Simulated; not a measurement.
# The (111) face of bcc Na (12-atom slab): surface electronic structure, part 3 of 3

How far below the vacuum do the levels of the (111) face of bcc Na (12-atom slab) lie, and where along the normal do they sit?

DFT, PBEsol, plane-wave PAW, default files, scalar-relativistic.

So far, work function, upper face (eV): step 2 (relaxing the atoms) 2.64.

## Step 3: Layer-resolved bands, DOS and potential (continued)

Share of each shell in the spectrum's area (%), by photon energy:

```csv
shell,21.2 eV,100 eV,1486.7 eV,5414.7 eV,5950 eV
Na 3s,97.9,0.3,3.1,9.9,10.8
Na 2p,0.0,99.7,96.9,90.1,89.2
Na 3p*,2.1,0.0,0.0,0.0,0.0
```

Regions along c: top from 16.9 to 23.7 Å, middle from 10.5 to 16.1 Å.

States with weight above 0.08 nearest the zero at K of the zone, within the window kept, -3.1 to 3.7 eV (levels that the program groups as degenerate share a row):

```csv
E (eV),"weight, total","weight, top","weight, middle"
-1.25,1.00,0.15,0.54
-1.24,2.00,0.30,1.12
-0.91,1.00,0.31,0.17
-0.87,2.00,0.61,0.42
-0.19,1.00,0.29,0.39
-0.19,2.00,0.62,0.72
0.70,2.00,0.54,0.75
0.74,1.00,0.30,0.30
1.52,1.00,0.32,0.21
1.67,2.00,0.68,0.38
```

States with weight above 0.08 nearest the zero at Γ of the zone, within the window kept, -3.1 to 3.7 eV (levels that the program groups as degenerate share a row):

```csv
E (eV),"weight, total","weight, top","weight, middle"
-2.01,1.00,0.31,0.36
-1.10,1.00,0.27,0.36
-0.12,1.00,0.32,0.21
0.87,1.00,0.35,0.26
1.76,1.00,0.29,0.17
2.03,2.00,0.31,1.08
2.05,2.00,0.29,1.12
2.35,2.00,0.62,0.39
2.39,2.00,0.63,0.39
2.60,1.00,0.26,0.23
```

States with weight above 0.08 nearest the zero at M of the zone, within the window kept, -3.1 to 3.7 eV (levels that the program groups as degenerate share a row):

```csv
E (eV),"weight, total","weight, top","weight, middle"
-1.32,1.00,0.32,0.20
-0.64,1.00,0.32,0.35
-0.64,1.00,0.30,0.38
0.23,1.00,0.26,0.39
0.28,1.00,0.29,0.33
0.78,1.00,0.14,0.56
1.11,1.00,0.32,0.18
1.13,1.00,0.32,0.21
1.25,1.00,0.31,0.22
1.25,1.00,0.13,0.59
```

The largest force component on a free atom is 0.012 eV/Å, so the atoms are at rest for these settings too. At the Fermi level the DOS is 8.15 states/eV a cell.

## Step 4: Before relaxation

The unrelaxed cell shows how much of the result comes from relaxation.

The input, input.yaml:

```yaml
crystal:
  lattice:
    - [6.0556624741, 0.0, 0.0]
    - [3.027831237, 5.2443575393, 0.0]
    - [0.0, 0.0, 26.5971761897]
  atoms:
    - { symbol: Na, position: [0.0, 0.0, 0.755613154] }
    - { symbol: Na, position: [0.333333333, 0.333333333, 0.709138035] }
    - { symbol: Na, position: [0.666666667, 0.666666667, 0.662662916] }
    - { symbol: Na, position: [0.0, 0.0, 0.616187797] }
    - { symbol: Na, position: [0.333333333, 0.333333333, 0.569712678] }
    - { symbol: Na, position: [0.666666667, 0.666666667, 0.523237559] }
    - { symbol: Na, position: [0.0, 0.0, 0.476762441] }
    - { symbol: Na, position: [0.333333333, 0.333333333, 0.430287322] }
    - { symbol: Na, position: [0.666666667, 0.666666667, 0.383812203] }
    - { symbol: Na, position: [0.0, 0.0, 0.337337084] }
    - { symbol: Na, position: [0.333333333, 0.333333333, 0.290861965] }
    - { symbol: Na, position: [0.666666667, 0.666666667, 0.244386846] }
kpoints:
  mp_grid: { grid: [6, 6, 1] }
scf:
  occupations: { method: fermi_dirac, width: 0.05 }
  n_extra_bands: 28
hamiltonian:
  xc: pbesol
  pseudopotentials: { kind: paw }
output:
  forces: true
  write_potential: true
  volumetric_format: []
  efg: { contact_densities: true }
  dos:
    projected: true
    de: 0.05
    e_range: [-30, 12]
    method: { smearing: { sigma: 0.15, scheme: gaussian } }
  eigenstates:
    kpoints:
      - [-0.33333333, 0.33333333, 0.0]
      - [-0.375, 0.3125, 0.0]
      - [-0.41666667, 0.29166667, 0.0]
      - [-0.45833333, 0.27083333, 0.0]
      - [0.5, 0.25, 0.0]
      - [0.45833333, 0.22916667, 0.0]
      # [... 30 more points ...]
      - [-0.375, 0.25, 0.0]
      - [-0.35416667, 0.29166667, 0.0]
    e_range: [-8.0, 4.0]
    unfold:
      supercell_matrix: [[1, 0, 0], [0, 1, 0], [0, 0, 1]]
      layers:
        axis: 3
        edges: [0.093995, 0.360575, 0.383811, 0.616189, 0.639424, 0.906004]
```

The run is started by

```console
$ dft run input.yaml --threads 4 --pin off --max-ram 12288MiB --backend cpu --events-out ev --progress --plain --runs-dir out
```

Numbers of over 12 decimals in the logs are rounded to 6 here.

The log of the run:

```text
[...]
Crystal: 12 atoms, lattice volume = 844.675 Å³
Basis set: ecut = 420 eV, 16475 PW (Γ), exchange–correlation on 90×90×360 points (8 copies of the dense FFT grid, shifted against one another)
Bands: 82, of which v1, the nominal top of the filled ones, is band 54 counted from 1 (53 counted from 0)
Symmetry: 12 space group operations
[...]
k-points: 7 of 36
[...]
SCF iter   1: F=—  HF=-17709.306662 eV  |F-HF|=—  |Δ(HF+E_count)|=         —  Δρ=1.77e-3  dr2=3.67e-1  ethr=1.77e-3  ⟨swp⟩=9.6  Hψ=3209  notcnv=0  defer=70
[...]
SCF iter   7: F=-17709.258737 eV  HF=-17709.258737 eV  |F-HF|=3.25e-8  |Δ(HF+E_count)|=   9.02e-8  Δρ=2.22e-6  dr2=3.13e-8  ethr=9.26e-11  ⟨swp⟩=21.4  Hψ=4582  notcnv=0
SCF 1 converged in 7 iterations: F = -17709.258737 eV  dr2 = 3.13e-8
[...]
SCF converged after 7 iterations
Free energy (F): -17709.258737 eV
[...]
Internal energy: -17709.200512 eV  (E = F + TS)
E sigma→0 (E₀):  -17709.229624 eV
Entropy (-TS):   -0.058225 eV (-4.852 meV/atom)
Fermi energy:    -0.291543 eV
[...]
--- Forces (eV/Å), atoms counted from 1 ---
  atom   1  Na    -0.00000000     0.00000000    -0.10613122
  atom   2  Na    -0.00000000     0.00000000    -0.06625026
  atom   3  Na     0.00000000    -0.00000000     0.05685969
  atom   4  Na     0.00000000    -0.00000000     0.01474212
  atom   5  Na     0.00000000     0.00000000    -0.00783498
  atom   6  Na    -0.00000000     0.00000000    -0.00263426
  atom   7  Na     0.00000000    -0.00000000     0.00263426
  atom   8  Na     0.00000000     0.00000000     0.00783498
  atom   9  Na    -0.00000000     0.00000000    -0.01474212
  atom  10  Na    -0.00000000     0.00000000    -0.05685969
  atom  11  Na     0.00000000    -0.00000000     0.06625026
  atom  12  Na     0.00000000    -0.00000000     0.10613122
  max |Σ_I F_I| component: 1.39e-17 eV/Å
[...]
atom   1  Na V_zz =    +0.115460   η = 0.0000   by run symmetry: allowed
            electrostatic potential = -968.688113 V   contact ρ = 5878.571290 e/Å³
  atom   2  Na V_zz =    +0.226910   η = 0.0000   by run symmetry: allowed
            electrostatic potential = -969.063985 V   contact ρ = 5878.515836 e/Å³
  atom   3  Na V_zz =    +0.035896   η = 0.0000   by run symmetry: allowed
            electrostatic potential = -969.139135 V   contact ρ = 5878.121628 e/Å³
  atom   4  Na V_zz =    -0.132806   η = 0.0000   by run symmetry: allowed
            electrostatic potential = -969.224515 V   contact ρ = 5878.055878 e/Å³
  atom   5  Na V_zz =    +0.032955   η = 0.0000   by run symmetry: allowed
            electrostatic potential = -969.235247 V   contact ρ = 5878.245980 e/Å³
  atom   6  Na V_zz =    -0.044388   η = 0.0000   by run symmetry: allowed
            electrostatic potential = -969.254595 V   contact ρ = 5878.150067 e/Å³
  atom   7  Na V_zz =    -0.044388   η = 0.0000   by run symmetry: allowed
            electrostatic potential = -969.254595 V   contact ρ = 5878.150067 e/Å³
  atom   8  Na V_zz =    +0.032955   η = 0.0000   by run symmetry: allowed
            electrostatic potential = -969.235247 V   contact ρ = 5878.245980 e/Å³
  atom   9  Na V_zz =    -0.132806   η = 0.0000   by run symmetry: allowed
            electrostatic potential = -969.224515 V   contact ρ = 5878.055878 e/Å³
  atom  10  Na V_zz =    +0.035896   η = 0.0000   by run symmetry: allowed
            electrostatic potential = -969.139135 V   contact ρ = 5878.121628 e/Å³
  atom  11  Na V_zz =    +0.226910   η = 0.0000   by run symmetry: allowed
            electrostatic potential = -969.063985 V   contact ρ = 5878.515836 e/Å³
  atom  12  Na V_zz =    +0.115460   η = 0.0000   by run symmetry: allowed
            electrostatic potential = -968.688113 V   contact ρ = 5878.571290 e/Å³
--- Band table (eV; the first three rows and the last of 7) ---
  k-point 0: bands = [... 50 lower, -2.2615, -1.4331, -0.5147, 0.4238, 1.2829, 1.8237, 1.8237, 1.8377, ... 24 higher]
  k-point 1: bands = [... 50 lower, -2.1085, -1.2825, -0.3673, 0.4615, 0.5663, 0.8297, 1.1293, 1.3801, ... 24 higher]
  k-point 2: bands = [... 50 lower, -1.6531, -0.8828, -0.8102, -0.4844, 0.0722, 0.1653, 0.7089, 0.9041, ... 24 higher]
  k-point 6: bands = [... 50 lower, -1.4593, -1.1011, -1.0803, -1.0803, -0.4592, -0.4381, -0.4381, 0.3750, ... 24 higher]
```

Run time: 44 s. Hardware: 4 threads of Arm Neoverse V1, shared host; peak memory 2.3 GiB.

This step gave:

```
free energy                                    : -17709.2587 eV
energy at zero smearing                        : -17709.2296 eV
smearing term TS                               : 0.05823 eV
Fermi energy                                   : -0.2915 eV
share of occupied states in no projected shell : 0.0059 of the occupied states in the window
DOS at the Fermi level                         : 7.622 states/eV/cell
work function, upper face                      : 2.650 eV
work function, lower face                      : 2.650 eV
```

A(k,E), total over k along the path and E. Zero: Fermi level.

Ten even steps from '0' (0.0 eV⁻¹) to '9' (11.8 eV⁻¹), each cell a mean:
```
333686444477677553344433323443
233325777767876656543333344322
222233234577986543333443443323
223212324345345555544444432122
222332333431112334455444433332
333233344211111232223333322223
123334431000000012322122344321
433443101111111111122221113434
454311111000000011112222222344
432111100011111100011233334434
001211111111111111111122221000
000011111111111111111000000000
000000011111211111000000000000
000000000000000000000000000000
000000000000000000000000000000
000000000000000000000000000000
000000000000000000000000000000
000000000000000000000000000000
000000000000000000000000000000
000000000000000000000000000000
000000000000000000000000000000
000000000000000000000000000000
```
Columns: k along the path (Å⁻¹) from 0 to 1.64; rows upwards: E (eV) from -7.7 to 3.60.

Peaks of A(k,E) at the labelled points: for each region the eleven nearest the zero at most, each over 6 % of that point's highest, and the highest may be left out; weight and spread sum the levels within three half widths or 0.3 eV, so near peaks share levels. Peaks of the spectral function, the first 40 of 87 rows:

```csv
point,weight on,E (eV),A (1/eV),weight near the peak,rms spread of levels (eV)
K,total,-1.16,10.23,3,0.005
K,total,-0.8,10.39,3,0.01
K,total,-0.16,9.929,3,0.01
K,total,0.68,9.673,3,0.017
K,total,1.56,7.571,3,0.074
K,total,2.54,8.479,3,0.044
K,total,3.38,8.232,3,0.048
K,top,-1.16,1.514,0.402,0.005
K,top,-0.8,3.112,0.932,0.01
K,top,-0.16,3.114,0.947,0.01
K,top,0.68,2.807,0.868,0.017
K,top,1.58,2.548,1.002,0.073
K,top,2.54,2.902,1.023,0.043
K,top,3.38,2.533,0.925,0.048
K,middle,-1.18,6.216,1.91,0.005
K,middle,-0.8,2.87,0.749,0.01
K,middle,-0.16,3.468,1.047,0.01
K,middle,0.68,3.565,1.112,0.016
K,middle,1.56,1.747,0.692,0.075
K,middle,2.54,2.322,0.844,0.045
K,middle,3.38,1.775,0.63,0.047
Γ,total,-3,3.417,1,0
Γ,total,-2.62,3.499,1,0
Γ,total,-1.98,3.349,1,0
Γ,total,-1.14,3.347,1,0
Γ,total,-0.22,3.361,1,0
Γ,total,0.72,3.453,1,0
Γ,total,1.58,4.006,1,0
Γ,total,2.12,14.36,4,0.007
Γ,total,2.48,18.27,6,0.053
Γ,total,3.08,18.52,6,0.035
Γ,total,3.42,7.917,2,0.035
Γ,top,-3,0.491,0.129,0
Γ,top,-2.62,1.063,0.314,0
Γ,top,-1.98,1.088,0.329,0
Γ,top,-1.14,0.935,0.279,0
Γ,top,-0.22,1.076,0.323,0
Γ,top,0.72,1.214,0.36,0
Γ,top,1.58,1.133,0.302,0
Γ,top,2.12,2.163,0.529,0.007
```

Maxima picked by a test of local sharpness, so broad peaks and shoulders can be missing; peaks within 0.45 eV of a curve's cut are left out. Valence peaks, by row:

```csv
photon energy (eV),binding energy (eV),height (% of the maximum within 13 eV),main shell,its share (%)
21.2,0.75,100,Na 3s,98.49
21.2,0.2,93.5,Na 3s,96.35
60,25.1,11056,Na 2p,100
60,0.75,100,Na 3s,76.84
60,0.2,97.85,Na 3s,74.62
150,25.05,11344,Na 2p,100
150,0.75,100,Na 3s,76.91
150,0.2,95.46,Na 3s,74.87
1487,24.95,1618,Na 2p,99.99
1487,0.75,100,Na 3s,96.72
1487,0.2,90.96,Na 3s,96.24
5950,24.95,393.3,Na 2p,99.96
5950,0.75,100,Na 3s,99.2
5950,0.2,90.36,Na 3s,99.08
```

The planar mean, electrostatic potential oscillates, so the rows of the table below give means over windows of 0.5 Å about each position, cut where the curve ends. Its maxima inside the range that stand out by 2 % of the span (Å: eV): 7.09: -0.0963, 8.42: -0.0739, 9.60: -0.0368, 10.79: -0.0143, 12.12: -0.00883, 13.30: 0.00806, 14.48: -0.00883, 15.81: -0.0143, 16.99: -0.0368, 18.17: -0.0739, 19.50: -0.0963. Its minima: 6.50: -1.31, 7.68: -1.46, 9.01: -1.43, 10.20: -1.43, 11.38: -1.36, 12.71: -1.39, 13.89: -1.39, 15.22: -1.36, 16.40: -1.43, 17.58: -1.43, 18.91: -1.46, 20.10: -1.31.

From the Fermi level. Planar mean, electrostatic potential against z; means over each step:

z (Å), planar mean, electrostatic potential (eV) and a bar from the least value:
```
      0.0       2.65 ##############################
      0.5       2.65 ##############################
      1.0       2.65 ##############################
      1.5       2.65 ##############################
      2.0       2.65 ##############################
      2.5       2.64 ##############################
      3.0       2.64 ##############################
      3.5       2.62 ##############################
      4.0       2.58 #############################
      4.5       2.48 #############################
      5.0       2.26 ###########################
      5.5       1.80 #######################
      6.0       0.50 #############
      6.5      -1.07 #
      7.0      -0.40 ######
      7.5      -0.99 ##
      8.0      -0.89 ###
      8.5      -0.40 ######
      9.0      -1.23 
      9.5      -0.33 #######
     10.0      -1.00 ##
     10.5      -0.78 ###
     11.0      -0.41 ######
     11.5      -1.16 
     12.0      -0.25 ########
     12.5      -1.01 ##
     13.0      -0.70 ####
     13.5      -0.47 ######
     14.0      -1.15 #
     14.5      -0.23 ########
     15.0      -1.05 #
     15.5      -0.63 #####
     16.0      -0.54 #####
     16.5      -1.16 #
     17.0      -0.28 #######
     17.5      -1.14 #
     18.0      -0.60 #####
     18.5      -0.64 #####
     19.0      -1.17 
     19.5      -0.33 #######
     20.0      -1.09 #
     20.5       0.12 ##########
     21.0       1.64 ######################
     21.5       2.19 ##########################
     22.0       2.45 ############################
     22.5       2.56 #############################
     23.0       2.61 ##############################
     23.5       2.63 ##############################
     24.0       2.64 ##############################
     24.5       2.65 ##############################
     25.0       2.65 ##############################
     25.5       2.65 ##############################
     26.0       2.65 ##############################
```

Spectra as before, but with a recipe of its own (widths, and in some runs the light), which changes peak heights and what is resolved: Gaussian 0.35 eV, Lorentzian 0.05 eV plus 0.08 times the binding energy, unpolarised light, analyser at 90°, emission 60° from the normal, Fermi edge at 300 K; some photon energies differ too.

Levels are drawn here with a half width of 0.1 eV, so heights of A(k,E) don't compare between steps with other widths.

The two runs compared:

```csv
quantity,this run,base run,difference
"work function, upper face (eV)",2.6495,2.641,0.00850
"work function, lower face (eV)",2.6495,2.641,0.00850
DOS at the Fermi level (states/eV/cell),7.6217,8.1523,-0.531
```

## Step 5: Other settings

This step: DFT, PBEsol, plane-wave PAW, default files, scalar-relativistic; changed: scf.occupations.method = "methfessel_paxton", scf.occupations.width = 0.1, basis.ecutwfc = "51.4 Ry".

Some settings are changed to see whether the read-outs move.

The input, input.yaml:

```yaml
crystal:
  lattice:
    - [6.0556624741, 0.0, 0.0]
    - [3.027831237, 5.2443575393, 0.0]
    - [0.0, 0.0, 26.5971761897]
  atoms:
    - { symbol: Na, position: [0.0, 0.0, 0.7408818214] }
    - { symbol: Na, position: [0.3333333333, 0.3333333333, 0.7003503724] }
    - { symbol: Na, position: [0.6666666667, 0.6666666667, 0.663739941] }
    - { symbol: Na, position: [0.0, 0.0, 0.610262847] }
    - { symbol: Na, position: [0.3333333333, 0.3333333333, 0.569712678] }
    - { symbol: Na, position: [0.6666666667, 0.6666666667, 0.523237559] }
    - { symbol: Na, position: [0.0, 0.0, 0.476762441] }
    - { symbol: Na, position: [0.3333333333, 0.3333333333, 0.430287322] }
    - { symbol: Na, position: [0.6666666667, 0.6666666667, 0.389737153] }
    - { symbol: Na, position: [0.0, 0.0, 0.336260059] }
    - { symbol: Na, position: [0.3333333333, 0.3333333333, 0.2996496276] }
    - { symbol: Na, position: [0.6666666667, 0.6666666667, 0.2591181786] }
kpoints:
  mp_grid: { grid: [6, 6, 1] }
scf:
  occupations: { method: methfessel_paxton, width: 0.1 }
  n_extra_bands: 27
hamiltonian:
  xc: pbesol
  pseudopotentials: { kind: paw }
output:
  forces: true
  write_potential: true
  volumetric_format: []
  dos:
    projected: true
    de: 0.05
    e_range: [-30, 12]
    method: { smearing: { sigma: 0.15, scheme: gaussian } }
basis:
  ecutwfc: "51.4 Ry"
```

The log of the run:

```text
[...]
Crystal: 12 atoms, lattice volume = 844.675 Å³
Basis set: ecut = 699.332627 eV, 35341 PW (Γ), exchange–correlation on 108×108×480 points (8 copies of the dense FFT grid, shifted against one another)
Bands: 81, of which v1, the nominal top of the filled ones, is band 54 counted from 1 (53 counted from 0)
Symmetry: 12 space group operations
[...]
k-points: 7 of 36
[...]
SCF iter   1: F=—  HF=-17709.330634 eV  |F-HF|=—  |Δ(HF+E_count)|=         —  Δρ=1.89e-3  dr2=3.56e-1  ethr=1.77e-3  ⟨swp⟩=13.7  Hψ=3694  notcnv=0  defer=14
[...]
SCF iter   9: F=-17709.288013 eV  HF=-17709.288013 eV  |F-HF|=5.70e-9  |Δ(HF+E_count)|=   2.22e-8  S|Δr|=    0.00e0  Δρ=4.89e-7  dr2=1.26e-8  ethr=9.26e-11  ⟨swp⟩=19.6  Hψ=4347  notcnv=0
SCF 1 converged in 9 iterations: F = -17709.288013 eV  dr2 = 1.26e-8
[...]
SCF converged after 9 iterations
Stability not checked: this state was not tested for a lower state beside it, because cold or Methfessel-Paxton smearing, or corrected tetrahedra, fill the levels in a way that the test cannot read (fill_not_monotonic; see scf.lower_state_search)
Free energy (F): -17709.288013 eV
[...]
Internal energy: -17709.284768 eV  (E = F + TS)
E sigma→0 (E₀):  -17709.287201 eV
Entropy (-TS):   -0.003245 eV (-0.270 meV/atom)
Fermi energy:    -0.272085 eV
[...]
--- Forces (eV/Å), atoms counted from 1 ---
  atom   1  Na    -0.00000000     0.00000000    -0.00076910
  atom   2  Na     0.00000000    -0.00000000     0.01409116
  atom   3  Na     0.00000000     0.00000000     0.00692622
  atom   4  Na     0.00000000    -0.00000000     0.01118050
  atom   5  Na    -0.00000000     0.00000000    -0.09924464
  atom   6  Na     0.00000000    -0.00000000     0.02830197
  atom   7  Na    -0.00000000     0.00000000    -0.02830197
  atom   8  Na     0.00000000    -0.00000000     0.09924464
  atom   9  Na    -0.00000000     0.00000000    -0.01118050
  atom  10  Na    -0.00000000     0.00000000    -0.00692622
  atom  11  Na    -0.00000000     0.00000000    -0.01409116
  atom  12  Na     0.00000000    -0.00000000     0.00076910
  max |Σ_I F_I| component: 7.59e-18 eV/Å
--- Band table (eV; the first three rows and the last of 7) ---
  k-point 0: bands = [... 50 lower, -2.2916, -1.3821, -0.3986, 0.5854, 1.4769, 1.7356, 1.7356, 1.7565, ... 23 higher]
  k-point 1: bands = [... 50 lower, -2.1384, -1.2315, -0.2519, 0.3863, 0.7092, 0.7516, 1.0484, 1.3784, ... 23 higher]
  k-point 2: bands = [... 50 lower, -1.6826, -0.9369, -0.7790, -0.5724, 0.1135, 0.2011, 0.6292, 0.9599, ... 23 higher]
  k-point 6: bands = [... 50 lower, -1.5347, -1.1962, -1.1600, -1.1600, -0.4746, -0.4741, -0.4741, 0.4140, ... 23 higher]
```

The job ended after 23 s (4 threads; peak memory 3.3 GiB; 92 s of CPU time).

This step gave:

```
free energy                                    : -17709.2880 eV
energy at zero smearing                        : -17709.2872 eV
smearing term TS                               : 0.003245 eV
Fermi energy                                   : -0.2721 eV
share of occupied states in no projected shell : 0.0062 of the occupied states in the window
DOS at the Fermi level                         : 8.293 states/eV/cell
work function, upper face                      : 2.642 eV
work function, lower face                      : 2.642 eV
```

The two runs compared:

```csv
quantity,this run,base run,difference
"work function, upper face (eV)",2.6421,2.641,0.00110
"work function, lower face (eV)",2.6421,2.641,0.00110
DOS at the Fermi level (states/eV/cell),8.2925,8.1523,0.140
```

The work function move by 0.00 eV at most against the base run, so this change doesn't matter for them.

## Step 6: What came out

```
work function : 2.64 eV
```

In words: The Fermi level of the (111) face of bcc Na (12-atom slab) lies 2.64 eV below the vacuum. No level with weight over 0.3 between −3.0 and 3.0 eV at the labelled points has over 36 % of its weight in the top region and under 6 % in the middle, the test used here for a surface state; levels near these limits can still be surface states of a thicker slab. At 21.2 eV the valence spectrum has its highest listed peaks within 10.8 eV at 0.1 eV (Na 3s), 0.8 eV (Na 3s), 0.9 eV (Na 3s), 1.6 eV (Na 3s) and 1.9 eV (Na 3s). At 1486.7 eV the valence spectrum has its highest listed peaks within 13 eV at 0.1 eV (Na 3s), 0.8 eV (Na 3s), 0.9 eV (Na 3s), 1.6 eV (Na 3s) and 1.9 eV (Na 3s), and the deeper Na 2p line at 24.9 eV is higher still (without the spin–orbit splitting that a measurement shows). The shell named is the one with most of the intensity, cross sections included, not always the one with most states there. With the starting positions, the work function stays within 0.02 eV. The slab's own atoms span 12.8 Å, so bulk bands appear as a few quantum-well levels, and states of the two faces can mix.

[Logs are printed without paths, hosts, clocks, repeated set-up lines and the standing remarks that a program may print on its own settings, such as how far it seeks lower states.]

[Hosts, paths, dates, database ids (printed as entryN), source tags and the programs' standing remarks are cut or masked in the printed files.]

[Maps of the electrostatic potential energy from the program leave out the sawtooth potential of an applied field or a dipole correction, so their vacuum need not be flat; work functions include it.]
